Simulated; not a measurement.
# AlN (P6_3mc): Al_i (6-fold void), q = +1, part 2 of 2

One charge state (+1) of a self-interstitial in AlN (P6_3mc), run in a cell of 72 host atoms with 1 Al put in.

Plane-wave PAW DFT, r2SCAN; relaxation and single points of a defect supercell at fixed charge in a uniform background.

So far: Set-up; Relaxation, r2SCAN.

## Step 3: Single point on the relaxed structure

Level of this step: plane-wave PAW DFT, r2SCAN; single point of a charged defect supercell on the structure relaxed with r2SCAN.

Defect states can disperse in a cell of this size, so the energy is taken again at a 2×2×2 shifted mesh, on the relaxed structure. This run also reports how far each state near the gap is spread.

The sampling is now a 2×2×2 shifted mesh.

Input file qp1.point/input.yaml:

```yaml
crystal:
  checkpoint: "../qp1.relax.run"
  host: checkpoint
total_charge: 1
basis:
  ecutwfc: 500
  xc_grid: 2
hamiltonian:
  xc: r2scan
kpoints:
  mp_grid: { grid: [2, 2, 2], shift: [0.5, 0.5, 0.5] }
scf:
  occupations: { method: fermi_dirac, width: 0.01 }
  max_iter: 60
output:
  forces: true
  eigenvalues: true
  charged_corrections:
    epsilon: [4.48, 4.48, 4.71]
    static_epsilon: [8.13, 8.13, 9.66]
    defect_position: [0.768304, 0.717485, 0.095]
  eigenstates: { localisation: true }
  populations: true
  band_densities: [{ bands: [v1, v1] }, { bands: [c1, c1] }]
  write_density: true
  write_potential: true
  volumetric_format: npy
checkpoint:
  read: "../qp1.relax.run"
  write: "../qp1.point.run"
  compress: false
  write_wavefunctions: false
  write_every: 100000
```

Launch:

```sh
$ dft run input.yaml --threads 4 --pin off --max-ram 7536MiB --backend cpu --events-out ev --progress --plain --runs-dir out
```

Numbers of over 12 decimals in the logs are rounded to 6 here.

What it wrote:

```text
[...]
crystal.checkpoint: the structure is that of <dir>, a `relax` run, at its step 16: its result, under r2scan at a charge of 1 e; 73 atoms read, 0 with a starting moment; crystal.structure_sha256 for this input is
[...]
Crystal: 73 atoms, lattice volume = 749.039 Å³
Basis set: ecut = 500 eV, 18913 PW (Γ), exchange–correlation on 144×144×150 points (8 copies of the dense FFT grid, shifted against one another)
Bands: 218, of which v1, the nominal top of the filled ones, is band 145 counted from 1 (144 counted from 0)
Symmetry: 1 space group operations
[...]
k-points: 4 of 8 (time reversal used)
[...]
SCF iter   6: F=-33967.396383 eV  HF=-33967.396383 eV  |F-HF|=1.37e-8  |Δ(HF+E_count)|=   2.66e-7  Δρ=2.90e-6  dr2=4.61e-8  dr2_τ=6.13e-9  ethr=3.45e-11  ⟨swp⟩=11.2  Hψ=5837  notcnv=0
SCF 1 converged in 6 iterations: F = -33967.396383 eV  dr2 = 4.61e-8
[...]
SCF converged after 6 iterations
Free energy (F): -33967.396383 eV
[...]
Internal energy: -33967.396383 eV  (E = F + TS)
E sigma→0 (E₀):  -33967.396383 eV
Fermi energy:    11.293209 eV
[...]
--- Forces (eV/Å), atoms counted from 1 ---
  atom   1  Al     0.02912903    -0.02401512    -0.01615723
  atom   2  Al    -0.02790981     0.01551917    -0.01713221
  [... 33 atoms left out ...]
  atom  36  N      0.00756726     0.04176180    -0.02343617
  [... 1 atom left out ...]
  atom  38  Al    -0.04046002    -0.00069564    -0.03272224
  atom  39  N      0.03786062     0.01067535     0.03418109
  [... 20 atoms left out ...]
  atom  60  N     -0.05732018     0.03987378     0.03399511
  [... 1 atom left out ...]
  atom  62  Al    -0.01696442     0.00494890    -0.03266955
  [... 2 atoms left out ...]
  atom  65  Al     0.02620217    -0.03468301    -0.02752876
  [... 2 atoms left out ...]
  atom  68  N     -0.03943049     0.01495131     0.06620772
  [... 1 atom left out ...]
  atom  70  Al     0.00225003     0.05217857    -0.02999039
  atom  71  N      0.02023539    -0.03206774    -0.00348950
  [... 1 atom left out ...]
  atom  73  Al    -0.00203782    -0.05218870     0.00981334
  max |Σ_I F_I| component: 1.18e-2 eV/Å
[...]
F Makov-Payne    = n/a  (the rows are of the electrons' constant alone; dft place-levels tells what screens the charge)
[...]
--- Band table (eV) ---
[...]
[... further k-points left out ...]
--- Löwdin populations: 73 sites ---
  site symbol       q [e]
     0     Al      1.8389
     1     Al      1.8348
  [... 33 atoms left out ...]
    35      N      6.0098
  [... 1 atom left out ...]
    37     Al      1.8731
    38      N      6.0666
  [... 20 atoms left out ...]
    59      N      6.0089
  [... 1 atom left out ...]
    61     Al      1.8723
  [... 2 atoms left out ...]
    64     Al      1.8318
  [... 2 atoms left out ...]
    67      N      6.0511
  [... 1 atom left out ...]
    69     Al      2.0035
    70      N      6.0932
  [... 1 atom left out ...]
    72     Al      2.4210
  spilling = 0.009204 (of n_electrons = 290.000000)
--- Band densities, each state counted as filled ---
  window                                       electrons  max residual (eV)  cut levels
  bands: [v1, v1]                               2.000000             3.0e-9           0
  bands: [c1, c1]                               2.000000             7.2e-5           0
```

Elapsed: 79 s, on 4 threads of Arm Neoverse V1, shared host; peak memory 3.9 GiB; 5.1 min of CPU time.

Under r2SCAN at a 2×2×2 shifted mesh the largest force component on this structure is 0.07 eV/Å.

From eigenstates.tsv, first k-point; energies on the run's zero. The participation number counts the atoms that a state is spread over, of 73; bands count from 0.

| spin | band | energy (eV) | occupation | participation | largest share on | share |
| --- | --- | --- | --- | --- | --- | --- |
| both | 139 | 6.646 | 2.00 | 20.7 | N72 | 0.15 |
| both | 140 | 6.743 | 2.00 | 37.3 | N24 | 0.05 |
| both | 141 | 6.812 | 2.00 | 31.5 | N71 | 0.09 |
| both | 142 | 6.830 | 2.00 | 29.7 | N48 | 0.09 |
| both | 143 | 6.985 | 2.00 | 25.3 | N68 | 0.12 |
| both | 144 | 10.166 | 2.00 | 8.2 | Al73 | 0.26 |
| both | 145 | 12.460 | 0.00 | 26.9 | Al73 | 0.11 |
| both | 146 | 12.727 | 0.00 | 33.5 | Al73 | 0.08 |
| both | 147 | 12.992 | 0.00 | 48.6 | Al65 | 0.05 |
| both | 148 | 13.119 | 0.00 | 56.1 | Al41 | 0.04 |
| both | 149 | 13.275 | 0.00 | 48.2 | Al41 | 0.07 |

Under r2SCAN at the first k-point of a 2×2×2 shifted mesh, the highest filled state is spread over 8 of 73 atoms, and the lowest empty one, 2.29 eV above it, is spread over 27 of 73 atoms.

Löwdin populations of the atoms near the centre, and their excess over far atoms of the same element, which can also hold differences between inequivalent host sites (the log counts sites from 0):

| atom | distance from the centre (Å) | electrons | excess |
| --- | --- | --- | --- |
| Al73 | 0.81 | 2.421 | 0.587 |
| N60 | 1.75 | 6.009 | -0.073 |
| Al62 | 1.91 | 1.872 | 0.039 |
| Al70 | 2.08 | 2.004 | 0.170 |
| N68 | 2.12 | 6.051 | -0.031 |
| N71 | 2.13 | 6.093 | 0.011 |
| Al65 | 2.17 | 1.832 | -0.002 |
| N36 | 2.69 | 6.010 | -0.072 |

Smooth density of the highest filled band in the bc plane at fractional x = 0.768, through the centre, with atoms of Al and N within 0.45 Å of it.

Ten steps, logarithmic in the rise over the least value, from '_' (0.00 Å⁻³) to '@' (0.21 Å⁻³), each cell a mean:
```
________________________________::--==++****==::::..
____________________________________....::....::..__
______________________________........::..........__
____________________________________............____
____________________________________________________
____________________________________________________
____________________________..______________....____
____________________________..______________________
____________________________________________________
____________________________________________________
____________________________________________________
____________________________________________________
____________________________________________________
__________________________________________..::::::__
________________________________________..--====--::
..____________________........__________..==++**++--
..__________________..::----::..________..==##%%**--
____________________::----====..________..--##%%==..
____________..______..::--==++==--::....--##@@@@**--
..__________..__________..::**%%++::..::::++####++--
__________________________--****----++++++++--::..__
________________________..::::..==**##%%%%%%##++--..
________________________....__::**##%%@@@@@@%%##++::
______________________________::++**##%%@@@@%%**==::
```
Columns run along b (9.3 Å), rows up along c (10.0 Å). Atoms in or near the plane, at fractional coordinates: Al at (0.22, 0.50), N at (0.22, 0.19), Al at (0.22, 0.00), N at (0.22, 0.69), Al at (0.55, 0.50), N at (0.57, 0.19), Al at (0.56, 0.98), N at (0.55, 0.69), Al at (0.89, 0.50), N at (0.88, 0.25), Al at (0.87, 0.94), N at (0.89, 0.69).

Smooth density of the lowest empty band in the bc plane at fractional x = 0.768, through the centre, with atoms of Al and N within 0.45 Å of it.

Ten steps, logarithmic in the rise over the least value, from '_' (0.00 Å⁻³) to '@' (0.15 Å⁻³), each cell a mean:
```
..____________________________..==++==::..----====--
________________________________..::::......::::....
________....________________....________....::......
______......______________________________..........
____....____________________________________________
________......______________________________________
________::----::____________....__________..::::..__
________..----::__________..::::..________..----::__
________..::::..__________......____________::::..__
______________..........____________________________
______..______..::........______________....______..
______..______........__________________....________
____________________________________________________
__________________________......________..::----::..
....______________........::::....____..::--====--::
::....________....::::::::::::....__..::::--====--::
::::..________..::------::::....__......::::====::::
......______....::------::..::::....::....==****++::
__....__..::--::..::--::::==++==--::::::::**@@@@##--
::::::__::----::....::..--++##**==--------==####==..
----::..__::::____......::==++==::::--========------
====::..____________..........::========**######**++
==--::..______________......::++****++--++##%%%%##**
--....________________........==****++::==**##%%##**
```
Columns run along b (9.3 Å), rows up along c (10.0 Å). Atoms in or near the plane, at fractional coordinates: Al at (0.22, 0.50), N at (0.22, 0.19), Al at (0.22, 0.00), N at (0.22, 0.69), Al at (0.55, 0.50), N at (0.57, 0.19), Al at (0.56, 0.98), N at (0.55, 0.69), Al at (0.89, 0.50), N at (0.88, 0.25), Al at (0.87, 0.94), N at (0.89, 0.69).

Valence density in the bc plane at fractional x = 0.768, through the centre, with atoms of Al and N within 0.45 Å of it. It is the smooth field of the valence electrons, not physical close to the nuclei.

Ten even steps from '_' (0.0 e/Å³) to '@' (3.5 e/Å³), each cell a mean:
```
__..________________________________________________
....________________________________________________
____________________________________________________
____________________________________________________
____________________________________________________
________..--::..________..::--::..________..::--::..
______..==%%%%==..______::**%%**::______..--##%%++::
______..++@@@@==..______--%%@@##::______..==%%@@**::
______..::++++::________..==**==..________::==++--..
________........__________......____________......__
____________________________________________________
____________________________________________________
____________________________________________________
____________________________________________________
____________________________________________________
____________________________________________....____
__________________________________________::==++::..
________..--::..__________::----..______..++@@@@++..
______..==%%##==..______..++%%%%==..____..==%%%%==..
______..++@@@@==..______..++@@@@==..____..::----..__
______..::++++::__________::====::..________________
________......______________......__________________
____________________________________________________
____________________________________________________
```
Columns run along b (9.3 Å), rows up along c (10.0 Å). Atoms in or near the plane, at fractional coordinates: Al at (0.22, 0.50), N at (0.22, 0.19), Al at (0.22, 0.00), N at (0.22, 0.69), Al at (0.55, 0.50), N at (0.57, 0.19), Al at (0.56, 0.98), N at (0.55, 0.69), Al at (0.89, 0.50), N at (0.88, 0.25), Al at (0.87, 0.94), N at (0.89, 0.69).

From the caveats of place-levels on the r2SCAN run of this state at a 2×2×2 shifted mesh, each cut to its opening words:

- charge +1: it parts from the run at its places by a charge that spreads by about 1.9 Å along one vector (1.4 Å or more is wide), by its potential at epsilon [4.48, 4.48, [...]
- charge +1: the far atoms show a dipole or second moment of the defect's charge, for which the correction takes or leaves out 0.085 eV: further moments aren't read, and [...]

## Step 4: Outcome

* charge: +1
* total moment: none, the run has no spin polarisation
* energy gained in the first finished relaxation of this state as set up: 13.17 eV, from the start as set up
* largest displacement from the places given at the start: 0.81 Å
* neighbours of Al73: N 1.83, N 1.93, N 1.93, Al 2.35, Al 2.36, Al 2.36 Å
* highest filled state at the first k-point: spread over 8 of 73 atoms
* lowest empty state at the first k-point: 2.29 eV above it, spread over 27 of 73 atoms

What this shows: At charge +1 the cell relaxes by 13.17 eV from its start (a figure that depends in part on that start) in its first finished relaxation; after the last one (r2SCAN) atoms stand up to 0.81 Å from the places given at the start; at the first k-point the highest filled state is spread over 8 of 73 atoms and the lowest empty one lies 2.29 eV above it. place-levels (r2SCAN) holds charge +1 at 0 μB, and puts (+2/+1) at 3.12 eV and (+1/0) at 4.45 eV above the valence top, with a gap of 4.88 eV. The energy fell by 13.166 eV from the randomly displaced start; against the sites as typed, Al73 ends farthest off, by 0.81 Å, once the mean shift is taken out. Al73 ends 0.81 Å from where it was put, so the defect's name tells the start alone. Against a neutral run at the same places, place-levels reads the difference in charge as wide (1.93 Å where it is widest against the cell, wide from 1.40 Å); the carrier so read can be that of either run. What this leaves open: r2SCAN makes the gap too small and tends to spread out bound carriers.

[Logs are printed without paths, hosts, clocks, repeated set-up lines and the standing remarks that a program may print on its own settings, such as how far it seeks lower states.]

[Hosts, paths, dates, database ids (printed as entryN), source tags and the programs' standing remarks are cut or masked in the printed files.]

[A defect's name tells the site on which it was built; relaxed atoms can leave that site.]

[For some hosts the program warned that the k-mesh of the response run may be too coarse for force constants and the static dielectric constant; such warnings are not shown here.]
